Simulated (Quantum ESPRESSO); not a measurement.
# GaAs (F-43m): functionals and potentials for phonons, part 4 of 4

Aim: how far do the phonons of GaAs (F-43m) hang on the functional and the potentials?

Quantum ESPRESSO 7.5; DFT LDA, scalar-relativistic, plane waves, PseudoDojo norm-conserving pseudopotentials.

So far, highest optical zone-centre mode (no LO-TO term) (cm⁻¹): step 7 (zone-centre analysis) 269; step 12 (PBE PseudoDojo norm-conserving, cell volume +8.0 %, cutoff 84 Ry) 252.

### Step 16. Self-consistent run for the response, PBEsol, PseudoDojo NC

Level of this step: DFT PBEsol, scalar-relativistic, plane waves, PseudoDojo norm-conserving pseudopotentials (Quantum ESPRESSO).

The input, scf.in:

```
&control
   calculation = 'scf'
   prefix = 'x'
   outdir = './tmp'
   pseudo_dir = './pseudo'
   tprnfor = .true.
   tstress = .true.
/
&system
   ibrav = 0
   nat = 2
   ntyp = 2
   ecutwfc = 84.0
   occupations = 'fixed'
   nbnd = 16
/
&electrons
   conv_thr = 1.0d-12
   mixing_beta = 0.7
   electron_maxstep = 100
/
ATOMIC_SPECIES
 Ga     69.7230  Ga.upf
 As     74.9216  As.upf
CELL_PARAMETERS angstrom
     0.000000000    2.830299236    2.830299236
     2.830299236    0.000000000    2.830299236
     2.830299236    2.830299236    0.000000000
ATOMIC_POSITIONS crystal
 Ga     0.000000000   0.000000000   0.000000000
 As     0.250000000   0.250000000   0.250000000
K_POINTS automatic
 10 10 10 0 0 0
```

On the command line:

```bash
$ OMP_NUM_THREADS=1 mpirun -n 4 pw.x -nk 4 -in scf.in > scf.out
```

What it wrote:

```text
[banners, grids, parts of the stress and lines that vanish by symmetry left out]
[banner, memory and clock lines left out]
Program PWSCF v.7.5

[...]
kinetic-energy cutoff     =      84.0000  Ry
     charge density cutoff     =     336.0000  Ry
     scf convergence threshold =      1.0E-12
[...]
Exchange-correlation= PBESOL
                           (   1   4  10   8   0   0   0)
[...]
24 Sym. Ops. (no inversion) found
[...]
number of k points=    47
[...]
End of self-consistent calculation
[...]
highest occupied, lowest unoccupied level (ev):     8.6130    9.0279
!    total energy              =    -364.61506376 Ry
[...]
convergence has been achieved in  11 iterations
[...]
atom    1 type  1   force =    -0.00000000   -0.00000000    0.00000000
     atom    2 type  2   force =    -0.00000000   -0.00000000   -0.00000000
     Total force =     0.000000     Total SCF correction =     0.000000
[...]
total   stress  (Ry/bohr**3)                   (kbar)     P=        0.15
[...]
XML data file, charge density, pseudopotentials, collected wavefunctions
```

Wall time 19 s (4 MPI ranks of Intel Xeon at 2.70GHz, shared host).

Numbers from this step:

* pressure: 0.015 GPa
* gap on the k-mesh: 0.4149 eV

### Step 17. Zone-centre response, PBEsol, PseudoDojo NC

It starts from a fresh copy of the ground state of step 16.

The input, ph.in:

```
phonons
&inputph
   prefix = 'x'
   outdir = './tmp'
   fildyn = 'g.dyn'
   tr2_ph = 1.0d-18
   epsil = .true.
/
0.000000000000 0.000000000000 0.000000000000
```

On the command line:

```bash
$ OMP_NUM_THREADS=1 mpirun -n 4 ph.x -nk 4 -in ph.in > ph.out
```

What it wrote:

```text
[banners, grids, parts of the stress and lines that vanish by symmetry left out]
[banner, memory and clock lines left out]
Program PHONON v.7.5

[...]
Exchange-correlation= PBESOL
                           (   1   4  10   8   0   0   0)
[...]
kinetic-energy cut-off    =      84.0000  Ry
     charge density cut-off    =     336.0000  Ry
     convergence threshold     =      1.0E-18
[...]
Exchange-correlation= PBESOL
                           (   1   4  10   8   0   0   0)
[...]
q = (   0.0000000   0.0000000   0.0000000 )
     25 Sym.Ops. (with q -> -q+G )
     G cutoff =  486.9361  (  31879 G-vectors)     FFT grid: ( 45, 45, 45)
     number of k points=    47
[...]
Mode symmetry, T_d (-43m)  point group:
[...]
Dielectric constant
[...]
End of electric fields calculation
          Dielectric constant in cartesian axis
          (      29.268048719       0.000000000      -0.000000000 )
[...]
Ey  (       -0.00000        2.13852       -0.00000 )
      Ez  (       -0.00000       -0.00000        2.13852 )
           atom    2  As    Mean Z*:       -2.26795
      Ex  (       -2.26795        0.00000       -0.00000 )
      Ey  (       -0.00000       -2.26795       -0.00000 )
      Ez  (       -0.00000       -0.00000       -2.26795 )
          Effective charges Sum: Mean:       -0.12943
[...]
Effective charges (d Force / dE) in cartesian axis with asr applied:
           atom    1  Ga    Mean Z*:        2.20324
[...]
atom    2  As    Mean Z*:       -2.20324
[...]
q = (    0.000000000   0.000000000   0.000000000 )
[...]
freq (    1) =      -0.342066 [THz] =     -11.410080 [cm-1]
     freq (    2) =      -0.342066 [THz] =     -11.410080 [cm-1]
     freq (    3) =      -0.342066 [THz] =     -11.410080 [cm-1]
     freq (    4) =       7.868163 [THz] =     262.453672 [cm-1]
     freq (    5) =       7.868163 [THz] =     262.453672 [cm-1]
     freq (    6) =       7.868163 [THz] =     262.453672 [cm-1]
[...]
Mode symmetry, T_d (-43m)  point group:
     freq (   1-   3) =        -11.4  [cm-1]   --> T_2  G_15 P_4   I+R
     freq (   4-   6) =        262.5  [cm-1]   --> T_2  G_15 P_4   I+R
```

The job ended after 8.9 min (4 MPI ranks).

This step gave:

- miss of the charge sum rule: 0.1294 e
- largest acoustic frequency at the zone centre before the sum rule: -11.41 cm⁻¹
- highest optical zone-centre mode (no LO-TO term): 262.4 cm⁻¹
- lowest optical zone-centre mode: 262.4 cm⁻¹
- mean high-frequency dielectric constant: 29.27
- largest Born charge in size (third of the trace): 2.268 e

Born charge (rows field, columns displacement), before the sum rule (e), principal values of the symmetric part by kind of site:

| atom | atoms with these values | low | middle | high | mean |
| --- | --- | --- | --- | --- | --- |
| Ga1 | 1 | 2.14 | 2.14 | 2.14 | 2.14 |
| As2 | 1 | -2.27 | -2.27 | -2.27 | -2.27 |

In full for As2:

```
-2.27  0.00  0.00
 0.00 -2.27  0.00
 0.00  0.00 -2.27
```

The acoustic modes at Γ come out as far as 11.4 cm⁻¹ from zero, where they should vanish, a sizeable error of basis and grid or of the response kernel of this functional; the Born charges miss their sum rule by 0.13 e, too much: mesh or cutoff is short for the field response.

### Step 18. Modes with the sum rule, PBEsol, PseudoDojo NC

The input, dynmat.in:

```
&input
   fildyn = 'g.dyn'
   asr = 'simple'
   fileig = 'dynmat.eig'
   lperm = .true.
/
```

On the command line:

```bash
$ dynmat.x -in dynmat.in > dynmat.out
```

What it wrote:

```text
[banners, grids, parts of the stress and lines that vanish by symmetry left out]
[banner, memory and clock lines left out]
Program DYNMAT v.7.5

     Reading Dynamical Matrix from file g.dyn
     ...Force constants read
     ...epsilon and Z* read
     A direction for q was not specified:TO-LO splitting will be absent

     Polarizability (A^3 units)
     multiply by 0.095945 for Clausius-Mossotti correction
       102.003020    0.000000   -0.000000
         0.000000  102.003020   -0.000000
[...]
IR activities are in (D/A)^2/amu units

# mode   [cm-1]    [THz]      IR
    1     -0.00   -0.0000    0.0000
    2      0.00    0.0000    0.0000
    3      0.00    0.0000    0.0000
    4    262.72    7.8761    3.1011
    5    262.72    7.8761    3.1011
    6    262.72    7.8761    3.1011

Electronic dielectric permittivity tensor (relative, adimensional)
[...]
... with zone-center polar mode contributions
[...]
-0.000000   31.381316    0.000000
         0.000000    0.000000   31.381316
```

It took 0.72 s on 1 thread.

This step gave:

| Item | Value |
| --- | --- |
| highest optical zone-centre mode (no LO-TO term) | 262.7 cm⁻¹ |
| lowest optical zone-centre mode | 262.7 cm⁻¹ |
| mean static dielectric constant | 31.38 |

Unit eigenvectors of the mass-weighted matrix after the sum rule; no LO-TO term. The modes at Γ (shares of kinetic energy by element, %):

| mode | frequency (cm⁻¹) | symmetry | Ga % | As % |
| --- | --- | --- | --- | --- |
| 1 | 0.0 | acoustic | 48 | 52 |
| 2 | 0.0 | acoustic | 48 | 52 |
| 3 | 0.0 | acoustic | 48 | 52 |
| 4 | 262.7 | T2 | 52 | 48 |
| 5 | 262.7 | T2 | 52 | 48 |
| 6 | 262.7 | T2 | 52 | 48 |

With PBEsol and PseudoDojo NC the highest optical mode lies at 263 cm⁻¹, -2.4 % from the first level, in a cell 3.2 % larger.

### Step 19. Check by a frozen phonon, PBEsol, PseudoDojo NC

The atoms are moved along one mode, by 0.015 Å at most in any Cartesian component, and the restoring forces give its frequency without the response code: a check of the response kernel of this functional.

The input, frozen.in:

```
&control
   calculation = 'scf'
   prefix = 'x'
   outdir = './tmp'
   pseudo_dir = './pseudo'
   tprnfor = .true.
/
&system
   ibrav = 0
   nat = 2
   ntyp = 2
   ecutwfc = 84.0
   occupations = 'fixed'
   nbnd = 16
/
&electrons
   conv_thr = 1.0d-11
   mixing_beta = 0.7
   electron_maxstep = 100
/
ATOMIC_SPECIES
 Ga     69.7230  Ga.upf
 As     74.9216  As.upf
CELL_PARAMETERS angstrom
     0.000000000    2.830299236    2.830299236
     2.830299236    0.000000000    2.830299236
     2.830299236    2.830299236    0.000000000
ATOMIC_POSITIONS crystal
 Ga    -0.002018933   0.002018933   0.003280860
 As     0.251878984   0.248121016   0.246946742
K_POINTS automatic
 10 10 10 0 0 0
```

On the command line:

```bash
$ OMP_NUM_THREADS=1 mpirun -n 4 pw.x -nk 4 -in frozen.in > frozen.out
```

What it wrote:

```text
[banners, grids, parts of the stress and lines that vanish by symmetry left out]
[banner, memory and clock lines left out]
Program PWSCF v.7.5

[...]
kinetic-energy cutoff     =      84.0000  Ry
     charge density cutoff     =     336.0000  Ry
     scf convergence threshold =      1.0E-11
[...]
Exchange-correlation= PBESOL
                           (   1   4  10   8   0   0   0)
[...]
number of k points=   504
[...]
End of self-consistent calculation
[...]
highest occupied, lowest unoccupied level (ev):     8.7018    9.0279
!    total energy              =    -364.61476530 Ry
[...]
convergence has been achieved in  10 iterations
[...]
atom    1 type  1   force =    -0.01032002   -0.00246179   -0.00020116
     atom    2 type  2   force =     0.01032002    0.00246179    0.00020116
     Total force =     0.015007     Total SCF correction =     0.000004

     XML data file, charge density, pseudopotentials, collected wavefunctions
```

Run time: 3.2 min. Hardware: 4 MPI ranks; 13 min of CPU time.

Read from the output:

- gap on the k-mesh: 0.3261 eV
- frequency from the forces: 262.7 cm⁻¹
- frequency from linear response: 262.7 cm⁻¹

The forces give 262.7 cm⁻¹ against 262.7 cm⁻¹ from linear response after the sum rule.

### Step 20. Modes along a direction of q (0 0 1)

The input, dynmat.in:

```
&input
   fildyn = 'g.dyn'
   asr = 'simple'
   fileig = 'dynmat.eig'
   q(1) = 0.0
   q(2) = 0.0
   q(3) = 1.0
/
```

On the command line:

```bash
$ dynmat.x -in dynmat.in > dynmat.out
```

What it wrote:

```text
[banner, memory and clock lines left out]
Program DYNMAT v.7.5

     Reading Dynamical Matrix from file g.dyn
     ...Force constants read
     ...epsilon and Z* read

     Polarizability (A^3 units)
     multiply by 0.095945 for Clausius-Mossotti correction
       102.003020    0.000000   -0.000000
         0.000000  102.003020   -0.000000
        -0.000000   -0.000000  102.003020

     IR activities are in (D/A)^2/amu units

# mode   [cm-1]    [THz]      IR
    1     -0.00   -0.0000    0.0000
    2     -0.00   -0.0000    0.0000
    3      0.00    0.0000    0.0000
    4    262.72    7.8761    3.1011
    5    262.72    7.8761    3.1011
    6    272.04    8.1555    3.1011
```

Wall time 0.79 s (1 thread).

Numbers from this step:

```
highest mode moved by the LO-TO term : 272.0 cm⁻¹
```

Zone-centre frequencies as printed; negative means imaginary. Modes:

| mode | frequency (cm⁻¹) |
| --- | --- |
| 1 | 0 |
| 2 | 0 |
| 3 | 0 |
| 4 | 262.7 |
| 5 | 262.7 |
| 6 | 272 |

The field moves one mode, from 263 to 272 cm⁻¹; the others stay.

### Step 21. The ladder

Simple sum rule. Levels:

| functional | potentials | ecutwfc (Ry) | k mesh | volume (Å³/atom) | pressure (GPa) | gap (eV) | optical mode 1 (cm⁻¹) | optical mode 2 (cm⁻¹) | optical mode 3 (cm⁻¹) | mean ε∞ | CPU time (s) |
| --- | --- | --- | --- | --- | --- | --- | --- | --- | --- | --- | --- |
| LDA | PseudoDojo norm-conserving | 80 | 10x10x10 | 21.96 | -0.15 | 0.492 | 269.2 | 269.2 | 269.2 | 23.61 | 2149 |
| PBE | PseudoDojo norm-conserving | 84 | 10x10x10 | 23.73 | 0.02 | 0.154 | 252.5 | 252.5 | 252.5 | 283.6 | 2483 |
| PBEsol | PseudoDojo norm-conserving | 84 | 10x10x10 | 22.67 | 0.01 | 0.415 | 262.7 | 262.7 | 262.7 | 29.27 | 2201 |

### Step 22. Outcome

| Quantity | Value |
| --- | --- |
| space group after relaxation | F-43m |
| volume per atom | 22.0 Å³ |
| gap on the k-mesh | 0.492 eV |
| highest optical zone-centre mode (no LO-TO term) | 269.2 cm⁻¹ |
| highest mode moved by the LO-TO term (probably not converged in the k mesh) | 280.0 cm⁻¹ |
| mean high-frequency dielectric constant (probably not converged in the k mesh) | 23.6 |
| largest Born charge in size (third of the trace) (probably not converged in the k mesh) | 2.19 e |
| mean static dielectric constant (probably not converged in the k mesh) | 25.6 |
| imaginary optical modes at the zone centre, first level (no q mesh in this session) | none |
| highest listed optical mode, LDA with PseudoDojo NC | 269.2 cm⁻¹ |
| highest listed optical mode, PBE with PseudoDojo NC | 252.5 cm⁻¹ |
| highest listed optical mode, PBEsol with PseudoDojo NC | 262.7 cm⁻¹ |

In words: Counted from their means, the levels span 7.7 % in volume and 6.4 % in the highest listed mode. Levels with a larger cell give a softer mode. ε∞ runs from 23.61 to 283.6 over the levels. At the LDA level the optical modes of GaAs (F-43m) at the zone centre (no LO-TO term) lie at 269 cm⁻¹. Along the directions run, the highest mode that the macroscopic field moves lies at 280 cm⁻¹. Lattice motion raises the mean dielectric constant from 23.61 to 25.55. The Born charges miss their sum rule by 0.12 e, a sign that the k mesh or the cutoff is short for the field response. ε∞, the Born charges and what follows from them are probably not converged in the k mesh. The Lyddane-Sachs-Teller relation holds: (ωLO/ωTO)² is 1.08 and ε₀/ε∞ is 1.08. These are harmonic frequencies at zero temperature: anharmonic shifts and linewidths and thermal expansion are left out.

[Host names and launcher messages were left out of these logs when they were recorded.]

[Logs are printed without paths, hosts, clocks, repeated set-up lines and the standing remarks that a program may print on its own settings, such as how far it seeks lower states.]

[Hosts, paths, dates, database ids (printed as entryN), source tags and the programs' standing remarks are cut or masked in the printed files.]
